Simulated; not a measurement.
# Magnetic state of EuMn2P2 from several starts

Wanted: the moments of EuMn2P2 and the energy of each order that was tried.

Program: an electronic-structure code. Level of theory: PBEsol with U = 6 eV on Eu f; plane-wave spin-polarised DFT, collinear, default PAW files, self-consistent single point. Results are calculated unless marked as measured.

**1. The structure**

Symmetry: P-3m1, No. 164, trigonal system. The conventional cell has a = 4.143 Å, b = 4.143 Å, c = 7.034 Å, α = 90.00°, β = 90.00°, γ = 120.00°. Eu has 6 P at 3.01 Å nearest. Nearest to Mn lie 4 P at 2.53 to 2.54 Å. Nearest to P lie 4 Mn at 2.53 to 2.54 Å and 3 Eu at 3.01 Å. Farther neighbours are not listed.

**2. Start 1: ferro +++**

The density is converged from the given moments; the state reached depends on that start.

All moments start parallel, the simplest order.

The input, input.yaml:

```yaml
crystal:
  lattice:
    - [4.143, 0.0, 0.0]
    - [-2.0715, 3.5879432479, 0.0]
    - [0.0, 0.0, 7.034]
  atoms:
    - { symbol: Eu, position: [0.0, 0.0, 0.0], spin: 7.0 }
    - { symbol: Mn, position: [0.3333333333, 0.6666666667, 0.62], spin: 3.5 }
    - { symbol: Mn, position: [0.6666666667, 0.3333333333, 0.38], spin: 3.5 }
    - { symbol: P, position: [0.3333333333, 0.6666666667, 0.26] }
    - { symbol: P, position: [0.6666666667, 0.3333333333, 0.74] }
magnetization:
  spin_polarized: true
kpoints:
  mp_grid: { grid: [12, 12, 6] }
hamiltonian:
  xc: pbesol
  hubbard:
    sites: [{ species: Eu, l: f, u_eff: 6.0 }]
    projectors: ortho-atomic
scf:
  occupations: { method: fermi_dirac, width: 0.1 }
  lower_state_search: "off"
checkpoint:
  write: ground.run
  compress: false
  write_wavefunctions: false
  write_every: 100000
```

Run with:

```bash
$ dft run input.yaml --threads 4 --pin off --max-ram 8192MiB --backend cpu --events-out ev --progress --plain --runs-dir out
```

Numbers of over 12 decimals in the logs are rounded to 6 here.

The log of the run:

```text
Engine: dft, aarch64-unknown-linux-gnu
Pseudopotentials: kind: paw
Pseudopotential: Eu, paw, valence charge 17, recommended cutoff 420 eV (normal), Eu.paw
Pseudopotential: Mn, paw, valence charge 15, recommended cutoff 420 eV (normal), Mn.paw
Pseudopotential: P, paw, valence charge 5, recommended cutoff 420 eV (normal), P.paw
Functional definition: PBEsol
  exchange = pbesol_x
  correlation = pbesol_c
Crystal: 5 atoms, lattice volume = 104.559 Å³
Basis set: ecut = 420 eV, 2027 PW (Γ)
Bands: 43, of which v1, the nominal top of the filled ones, is band 29 counted from 1 (28 counted from 0)
Symmetry: 12 space group operations
Space group: P-3m1 (ITA 164), of the structure as read, at distance tolerance 4.7e-5 Å
Magnetic group: BNS 164.85 (UNI 1315), of the structure as read, at distance tolerance 4.7e-5 Å
k-points: 100 of 864
Non-local potential: Eu, projectors of the file, l = 0: 3, l = 1: 2, l = 2: 2, l = 3: 3
Non-local potential: Mn, projectors of the file, l = 0: 3, l = 1: 2, l = 2: 3, l = 3: 1
Non-local potential: P, projectors of the file, l = 0: 2, l = 1: 2, l = 2: 2
PAW form: soft (Blöchl's): semilocal exchange-correlation on the pseudo side does not see the compensation charge
PAW frozen core: Eu, regenerated for the run's functional, and the local potential with it (the file was generated under x = pbe(κ = 0.804, μ = 0.219515), c = pbe(β = 0.066725))
PAW frozen core: Mn, regenerated for the run's functional, and the local potential with it (the file was generated under x = pbe(κ = 0.804, μ = 0.219515), c = pbe(β = 0.066725))
PAW frozen core: P, regenerated for the run's functional, and the local potential with it (the file was generated under x = pbe(κ = 0.804, μ = 0.219515), c = pbe(β = 0.066725))
PAW one-centre angular grid: Eu, 590 points (default); XC on 64 Gauss nodes
PAW one-centre angular grid: Mn, 590 points (default); XC on 64 Gauss nodes
PAW one-centre angular grid: P, 110 points (default); XC on 64 Gauss nodes
Initial density: superposition of atomic densities (chi_scale 0.1, normalization cell)
Starting moments: Σ|m| = 14 μB on 3 of 5 sites
Initial wavefunctions: pseudopotential atomic-orbital guess
Functional: x = pbesol(κ = 0.804, μ = 0.123457), c = pbesol(β = 0.046)
SCF iter   1: F=—  HF=-17881.708960 eV  |F-HF|=—  |Δ(HF+E_count)|=         —  Δρ=2.01e-1 (↑2.01e-1 ↓1.52e-1)  dr2=3.10e0  dr2_m=2.96e1  M=14.577 μB ∫|m|=14.859 μB  β_m=1.00  ethr=3.10e-3  ⟨swp⟩=6.9  Hψ=33429  notcnv=0  defer=1
preconditioner: auto → Kerker (q_TF=auto, 2.466 Å⁻¹)  [metal: Δε(μ)=0.003 eV  Ē_g=9.377 eV  σ=0.100 eV  W_gap=0.01  n_scr=22 (ndim 8)  ℏωp=22.7 eV  f_vac=0.000  D(μ)=6.96/eV (n_scr^D=66)]
spin=Collinear: Kerker preconditioning applied to the charge; magnetization (m = ρ↑ − ρ↓) channel mixes plain (no charge-response kernel on spin).
SCF iter   2: F=—  HF=-17874.890666 eV  |F-HF|=—  |Δ(HF+E_count)|=    6.82e0  Δρ=3.54e-2 (↑3.54e-2 ↓1.69e-2)  dr2=9.31e-1  dr2_m=5.35e-1  M=14.408 μB ∫|m|=14.841 μB  β_m=1.00  ethr=3.10e-3  ⟨swp⟩=3.1  Hψ=19926  notcnv=0  defer=678
SCF iter   3: F=—  HF=-17877.578923 eV  |F-HF|=—  |Δ(HF+E_count)|=    2.69e0  Δρ=7.63e-3 (↑7.63e-3 ↓6.26e-3)  dr2=2.40e-1  dr2_m=6.01e-3  M=14.274 μB ∫|m|=14.754 μB  β_m=0.30  ethr=1.63e-3  ⟨swp⟩=3.4  Hψ=16517  notcnv=0  defer=701
SCF iter   4: F=—  HF=-17880.323284 eV  |F-HF|=—  |Δ(HF+E_count)|=    2.74e0  Δρ=6.81e-3 (↑6.81e-3 ↓4.09e-3)  dr2=2.88e-2  dr2_m=1.94e-2  M=14.166 μB ∫|m|=14.666 μB  β_m=0.30  ethr=4.20e-4  ⟨swp⟩=2.8  Hψ=15279  notcnv=0  defer=681
SCF iter   5: F=—  HF=-17882.519690 eV  |F-HF|=—  |Δ(HF+E_count)|=    2.20e0  Δρ=5.06e-3 (↑2.79e-3 ↓5.06e-3)  dr2=1.87e-2  dr2_m=1.15e-2  M=14.189 μB ∫|m|=14.693 μB  β_m=1.00  ethr=5.05e-5  ⟨swp⟩=2.5  Hψ=16337  notcnv=0  defer=683
SCF iter   6: F=—  HF=-17883.301175 eV  |F-HF|=—  |Δ(HF+E_count)|=   7.81e-1  Δρ=5.74e-3 (↑5.74e-3 ↓1.86e-3)  dr2=2.31e-2  dr2_m=1.15e-2  M=14.131 μB ∫|m|=14.648 μB  β_m=0.30  ethr=3.29e-5  ⟨swp⟩=2.5  Hψ=14951  notcnv=0  defer=675
SCF iter   7: F=—  HF=-17883.635456 eV  |F-HF|=—  |Δ(HF+E_count)|=   3.34e-1  Δρ=2.22e-3 (↑1.38e-3 ↓2.22e-3)  dr2=1.03e-2  dr2_m=8.04e-4  M=14.191 μB ∫|m|=14.702 μB  β_m=1.00  ethr=3.29e-5  ⟨swp⟩=2.2  Hψ=15213  notcnv=0  defer=668
SCF iter   8: F=—  HF=-17883.786393 eV  |F-HF|=—  |Δ(HF+E_count)|=   1.51e-1  Δρ=9.50e-4 (↑9.50e-4 ↓7.08e-4)  dr2=8.64e-4  dr2_m=5.23e-4  M=14.178 μB ∫|m|=14.691 μB  β_m=0.30  ethr=1.81e-5  ⟨swp⟩=2.1  Hψ=13769  notcnv=0  defer=667
SCF iter   9: F=—  HF=-17883.845576 eV  |F-HF|=—  |Δ(HF+E_count)|=   5.92e-2  Δρ=1.01e-3 (↑1.01e-3 ↓8.13e-4)  dr2=1.97e-3  dr2_m=2.59e-4  M=14.181 μB ∫|m|=14.696 μB  β_m=0.30  ethr=1.52e-6  ⟨swp⟩=2.2  Hψ=12812  notcnv=0  defer=666
SCF iter  10: F=—  HF=-17883.873717 eV  |F-HF|=—  |Δ(HF+E_count)|=   2.81e-2  Δρ=7.19e-4 (↑5.58e-4 ↓7.19e-4)  dr2=2.85e-4  dr2_m=3.17e-4  M=14.173 μB ∫|m|=14.689 μB  β_m=0.30  ethr=1.52e-6  ⟨swp⟩=2.0  Hψ=13790  notcnv=0  defer=666
SCF iter  11: F=—  HF=-17883.887361 eV  |F-HF|=—  |Δ(HF+E_count)|=   1.36e-2  Δρ=9.21e-4 (↑9.21e-4 ↓5.11e-4)  dr2=1.97e-4  dr2_m=4.69e-4  M=14.168 μB ∫|m|=14.683 μB  β_m=0.30  ethr=5.00e-7  ⟨swp⟩=2.2  Hψ=12615  notcnv=0  defer=666
Mixer restart at iter 11: flushing history
spin-set hold released at iteration 11 (site moments contracting): the magnetisation degrees of freedom join the quasi-Newton model from the next iteration; the mixer history was flushed
SCF iter  12: F=—  HF=-17883.894139 eV  |F-HF|=—  |Δ(HF+E_count)|=   6.78e-3  Δρ=4.52e-4 (↑4.46e-4 ↓4.52e-4)  dr2=1.95e-5  dr2_m=1.91e-4  M=14.170 μB ∫|m|=14.685 μB  β_m=0.65  ethr=3.45e-7  ⟨swp⟩=2.0  Hψ=12094  notcnv=0  defer=666
SCF iter  13: F=—  HF=-17883.902041 eV  |F-HF|=—  |Δ(HF+E_count)|=   7.90e-3  Δρ=1.65e-3 (↑1.65e-3 ↓6.08e-4)  dr2=3.21e-3  dr2_m=7.74e-4  M=14.149 μB ∫|m|=14.667 μB  β_m=0.48  ethr=3.43e-8  ⟨swp⟩=3.0  Hψ=19777  notcnv=0  defer=664
SCF iter  14: F=—  HF=-17883.901249 eV  |F-HF|=—  |Δ(HF+E_count)|=   7.92e-4  Δρ=2.79e-4 (↑2.79e-4 ↓1.48e-4)  dr2=2.31e-5  dr2_m=4.04e-5  M=14.162 μB ∫|m|=14.679 μB  β_m=0.61  ethr=3.43e-8  ⟨swp⟩=3.3  Hψ=17755  notcnv=0  defer=664
SCF iter  15: F=—  HF=-17883.901264 eV  |F-HF|=—  |Δ(HF+E_count)|=   1.45e-5  Δρ=2.22e-4 (↑1.15e-4 ↓2.22e-4)  dr2=6.73e-5  dr2_m=1.88e-5  M=14.158 μB ∫|m|=14.676 μB  β_m=0.74  ethr=3.43e-8  ⟨swp⟩=2.0  Hψ=13615  notcnv=0  defer=664
SCF iter  16: F=—  HF=-17883.901267 eV  |F-HF|=—  |Δ(HF+E_count)|=   2.53e-6  Δρ=7.05e-5 (↑6.87e-5 ↓7.05e-5)  dr2=2.69e-6  dr2_m=4.38e-6  M=14.155 μB ∫|m|=14.673 μB  β_m=0.87  ethr=3.43e-8  ⟨swp⟩=2.0  Hψ=11507  notcnv=0  defer=664
SCF iter  17: F=—  HF=-17883.901269 eV  |F-HF|=—  |Δ(HF+E_count)|=   2.34e-6  Δρ=4.81e-5 (↑3.25e-5 ↓4.81e-5)  dr2=3.29e-6  dr2_m=1.09e-6  M=14.152 μB ∫|m|=14.671 μB  β_m=0.93  ethr=4.72e-9  ⟨swp⟩=2.0  Hψ=12948  notcnv=0  defer=664
SCF iter  18: F=-17883.901269 eV  HF=-17883.901269 eV  |F-HF|=1.78e-9  |Δ(HF+E_count)|=   1.08e-7  Δρ=3.14e-6 (↑2.88e-6 ↓3.14e-6)  dr2=1.54e-8  dr2_m=4.67e-9  M=14.150 μB ∫|m|=14.669 μB  ethr=1.75e-10  ⟨swp⟩=13.0  Hψ=44906  notcnv=0
SCF 1 converged in 18 iterations: F = -17883.901269 eV  dr2 = 1.54e-8
  greatest PAW one-centre occupation: 1.002 electrons in one spin orbital (limit 2), on the Mn atom at site 2 (counted from 0), in its partial waves of l = 1
SCF converged after 18 iterations
Magnetization: 14.1495 μB (35.5748 up, 21.4252 down)
Absolute magnetization: 14.6702 μB (∫|ρ↑−ρ↓|, with the PAW one-centre terms)
Spin contamination: 0.2321 ħ² per cell (⟨S²⟩ above its minimum at these occupations)
Per-site moments (μB) at R_I (Å): [(6.867459, 1.242039), (3.318225, 1.044549), (3.318225, 1.044549), (-0.106040, 1.044549), (-0.106040, 1.044549)]
Free energy (F): -17883.901269 eV
Harris-Foulkes:  -17883.901269 eV  (|F-HF|=1.78e-9)
Internal energy: -17883.706425 eV  (E = F + TS)
E sigma→0 (E₀):  -17883.803847 eV
Entropy (-TS):   -0.194844 eV (-38.969 meV/atom)
Fermi energy:    10.009921 eV
--- Per-component energies (eV) ---
  E_band       = -607.981684
  E_kinetic    = 1091.401252
  E_local      = -7108.478453  (includes V_loc(G=0)·N_el)
  E_nonlocal   = 1044.627375
  E_hartree    = 2919.918707
  E_xc         = -518.522744
  E_vxc        = -607.142531  (∫ρ·V_xc dr)
  E_hubbard    = 0.299285  (on-site DFT+U / exact-exchange correction)
  E_vhub       = -20.161042  (the Hubbard potential's part of the band-sum identity)
  E_paw        = -9945.448799  (= ΣΔE_a)
  E_vpaw       = -848.069762  (= ΣTr[D̂ρ^β])
  E_aug_tail   = -0.000014  (compensation charges beyond the density's cutoff)
  E_ewald      = -5368.521358
  E_core_change = 1.018324  (= ΣΔE_core)
  E_smearing   = -0.194844  (= −TS)
  E_closure    = -0.000000  (closes the sum)
  Σ components = -17883.901269   (vs F -17883.901269, Δ=0.00e0)
Occupation matrices written to <dir>
```

Wall time 24 s (4 threads of Arm Neoverse V1, shared host); peak memory 1 GiB; 88 s of CPU time.

Site moment by atom:

```csv
atom,site moment (μB)
Eu1,6.87
Mn2,3.32
Mn3,3.32
P4,-0.11
P5,-0.11
```

The run ends ferromagnetic, with moments up to 6.87 μB.

**3. Start 2: ferri ++−**

Opposed moments come next; the k mesh has the same density, so that energies compare.

Changes to input.yaml since step 2:

```diff
@@ -8,3 +8,3 @@
     - { symbol: Mn, position: [0.3333333333, 0.6666666667, 0.62], spin: 3.5 }
-    - { symbol: Mn, position: [0.6666666667, 0.3333333333, 0.38], spin: 3.5 }
+    - { symbol: Mn, position: [0.6666666667, 0.3333333333, 0.38], spin: -3.5 }
     - { symbol: P, position: [0.3333333333, 0.6666666667, 0.26] }
```

The log of the run:

```text
[...]
Crystal: 5 atoms, lattice volume = 104.559 Å³
Basis set: ecut = 420 eV, 2027 PW (Γ)
Bands: 43, of which v1, the nominal top of the filled ones, is band 29 counted from 1 (28 counted from 0)
Symmetry: 6 space group operations
[...]
k-points: 100 of 864 (time reversal used)
[...]
Starting moments: Σ|m| = 14 μB on 3 of 5 sites
[...]
SCF iter   1: F=—  HF=-17882.290855 eV  |F-HF|=—  |Δ(HF+E_count)|=         —  Δρ=2.01e-1 (↑2.01e-1 ↓1.53e-1)  dr2=3.20e0  dr2_m=2.98e1  M=7.245 μB ∫|m|=14.969 μB  β_m=1.00  ethr=3.10e-3  ⟨swp⟩=6.8  Hψ=34592  notcnv=0  defer=1
[...]
SCF iter  14: F=—  HF=-17884.530329 eV  |F-HF|=—  |Δ(HF+E_count)|=   1.73e-3  Δρ=1.24e-4 (↑1.24e-4 ↓7.08e-5)  dr2=8.66e-6  dr2_m=7.04e-6  M=7.015 μB ∫|m|=15.224 μB  β_m=0.30  ethr=4.81e-8  ⟨swp⟩=2.0  Hψ=11965  notcnv=0  defer=782
[...]
spin-set hold released at iteration 14 (settled: charge residual and site-moment steps within their bounds): the magnetisation degrees of freedom join the quasi-Newton model from the next iteration; the mixer history was flushed
SCF iter  15: F=—  HF=-17884.531193 eV  |F-HF|=—  |Δ(HF+E_count)|=   8.65e-4  Δρ=1.24e-4 (↑1.24e-4 ↓8.36e-5)  dr2=3.50e-6  dr2_m=9.69e-6  M=7.015 μB ∫|m|=15.226 μB  β_m=0.65  ethr=1.52e-8  ⟨swp⟩=2.1  Hψ=13769  notcnv=0  defer=782
[...]
SCF iter  22: F=-17884.532077 eV  HF=-17884.532077 eV  |F-HF|=4.50e-9  |Δ(HF+E_count)|=   7.28e-9  Δρ=9.81e-7 (↑9.81e-7 ↓7.82e-7)  dr2=6.01e-9  dr2_m=4.00e-10  M=7.015 μB ∫|m|=15.232 μB  ethr=9.85e-11  ⟨swp⟩=1.1  Hψ=20029  notcnv=0
SCF 1 converged in 22 iterations: F = -17884.532077 eV  dr2 = 6.01e-9
[...]
SCF converged after 22 iterations
an eigenvalue changed by more than its tolerance at an iteration that met the thresholds in force, so the SCF went on 1 time: the last check found none over its tolerance
Magnetization: 7.0150 μB (32.0075 up, 24.9925 down)
Absolute magnetization: 15.2320 μB (∫|ρ↑−ρ↓|, with the PAW one-centre terms)
[...]
Per-site moments (μB) at R_I (Å): [(6.850570, 1.242039), (3.634034, 1.044549), (-3.640722, 1.044549), (-0.016463, 1.044549), (-0.028538, 1.044549)]
Free energy (F): -17884.532077 eV
[...]
Internal energy: -17884.476438 eV  (E = F + TS)
E sigma→0 (E₀):  -17884.504257 eV
Entropy (-TS):   -0.055639 eV (-11.128 meV/atom)
Fermi energy:    10.092537 eV
[...]
Occupation matrices written to <dir>
```

Wall time 50 s (4 threads); peak memory 1 GiB.

Site moment by atom:

| atom | site moment (μB) |
| --- | --- |
| Eu1 | 6.85 |
| Mn2 | 3.63 |
| Mn3 | -3.64 |
| P4 | -0.02 |
| P5 | -0.03 |

The run ends ferrimagnetic, with moments up to 6.85 μB, 126 meV an atom below the first run in free energy.

**4. Run 3 (antiferro q=(0,1/2,0) +−+−+−)**

Wavevectors q are in fractions of the reciprocal vectors of the first cell as typed.

The cell is doubled to 10 atoms to hold this order.

input.yaml, the sections that differ from step 3:

```yaml
crystal:
  lattice:
    - [4.143, 0.0, 0.0]
    - [-4.143, 7.1758864958, 0.0]
    - [0.0, 0.0, 7.034]
  atoms:
    - { symbol: Eu, position: [0.0, 0.0, 0.0], spin: 7.0 }
    - { symbol: Eu, position: [0.0, 0.5, 0.0], spin: -7.0 }
    - { symbol: Mn, position: [0.3333333333, 0.3333333334, 0.62], spin: 3.5 }
    - { symbol: Mn, position: [0.3333333333, 0.8333333333, 0.62], spin: -3.5 }
    - { symbol: Mn, position: [0.6666666667, 0.1666666666, 0.38], spin: 3.5 }
    - { symbol: Mn, position: [0.6666666667, 0.6666666666, 0.38], spin: -3.5 }
    - { symbol: P, position: [0.3333333333, 0.3333333334, 0.26] }
    - { symbol: P, position: [0.3333333333, 0.8333333333, 0.26] }
    - { symbol: P, position: [0.6666666667, 0.1666666666, 0.74] }
    - { symbol: P, position: [0.6666666667, 0.6666666666, 0.74] }
kpoints:
  mp_grid: { grid: [12, 6, 6] }
# magnetization, hamiltonian, scf, checkpoint: as in step 3
```

The log of the run:

```text
[...]
Crystal: 10 atoms, lattice volume = 209.119 Å³
Basis set: ecut = 420 eV, 4081 PW (Γ)
Bands: 86, of which v1, the nominal top of the filled ones, is band 57 counted from 1 (56 counted from 0)
Symmetry: 2 space group operations
[...]
k-points: 134 of 432 (time reversal used)
[...]
Starting moments: Σ|m| = 28 μB on 6 of 10 sites
[...]
Free energy (F): -35768.495207 eV
[...]
Internal energy: -35768.352950 eV  (E = F + TS)
E sigma→0 (E₀):  -35768.424078 eV
Entropy (-TS):   -0.142257 eV (-14.226 meV/atom)
Fermi energy:    9.977907 eV
[...]
Occupation matrices written to <dir>
[key lines of the parts left out:]
SCF converged after 22 iterations
Magnetization: 0.0000 μB (57.0000 up, 57.0000 down)
```

It took 4 min on 4 threads; peak memory 3.9 GiB; 16 min of CPU time.

Site moment by atom:

```csv
atom,site moment (μB)
Eu1,6.84
Eu2,-6.84
Mn3,3.62
Mn4,-3.62
Mn5,3.63
Mn6,-3.63
P7,0.01
P8,-0.01
P9,-0.01
P10,0.01
```

The run ends antiferromagnetic, with moments up to 6.84 μB, 69.3 meV an atom below the first run in free energy.

(Part 1 of 2 ends here.)

[Logs and program files are shortened in this print: banners, set-up blocks, solver, clock and traceback lines can be left out without a mark of their own.]

[Logs are printed without paths, hosts, clocks, repeated set-up lines and the standing remarks that a program may print on its own settings, such as how far it seeks lower states.]

[Hosts, paths, dates, database ids (printed as entryN), source tags and the programs' standing remarks are cut or masked in the printed files.]

[Where a cell is said to come from a database of computed structures, the database is the Materials Project.]
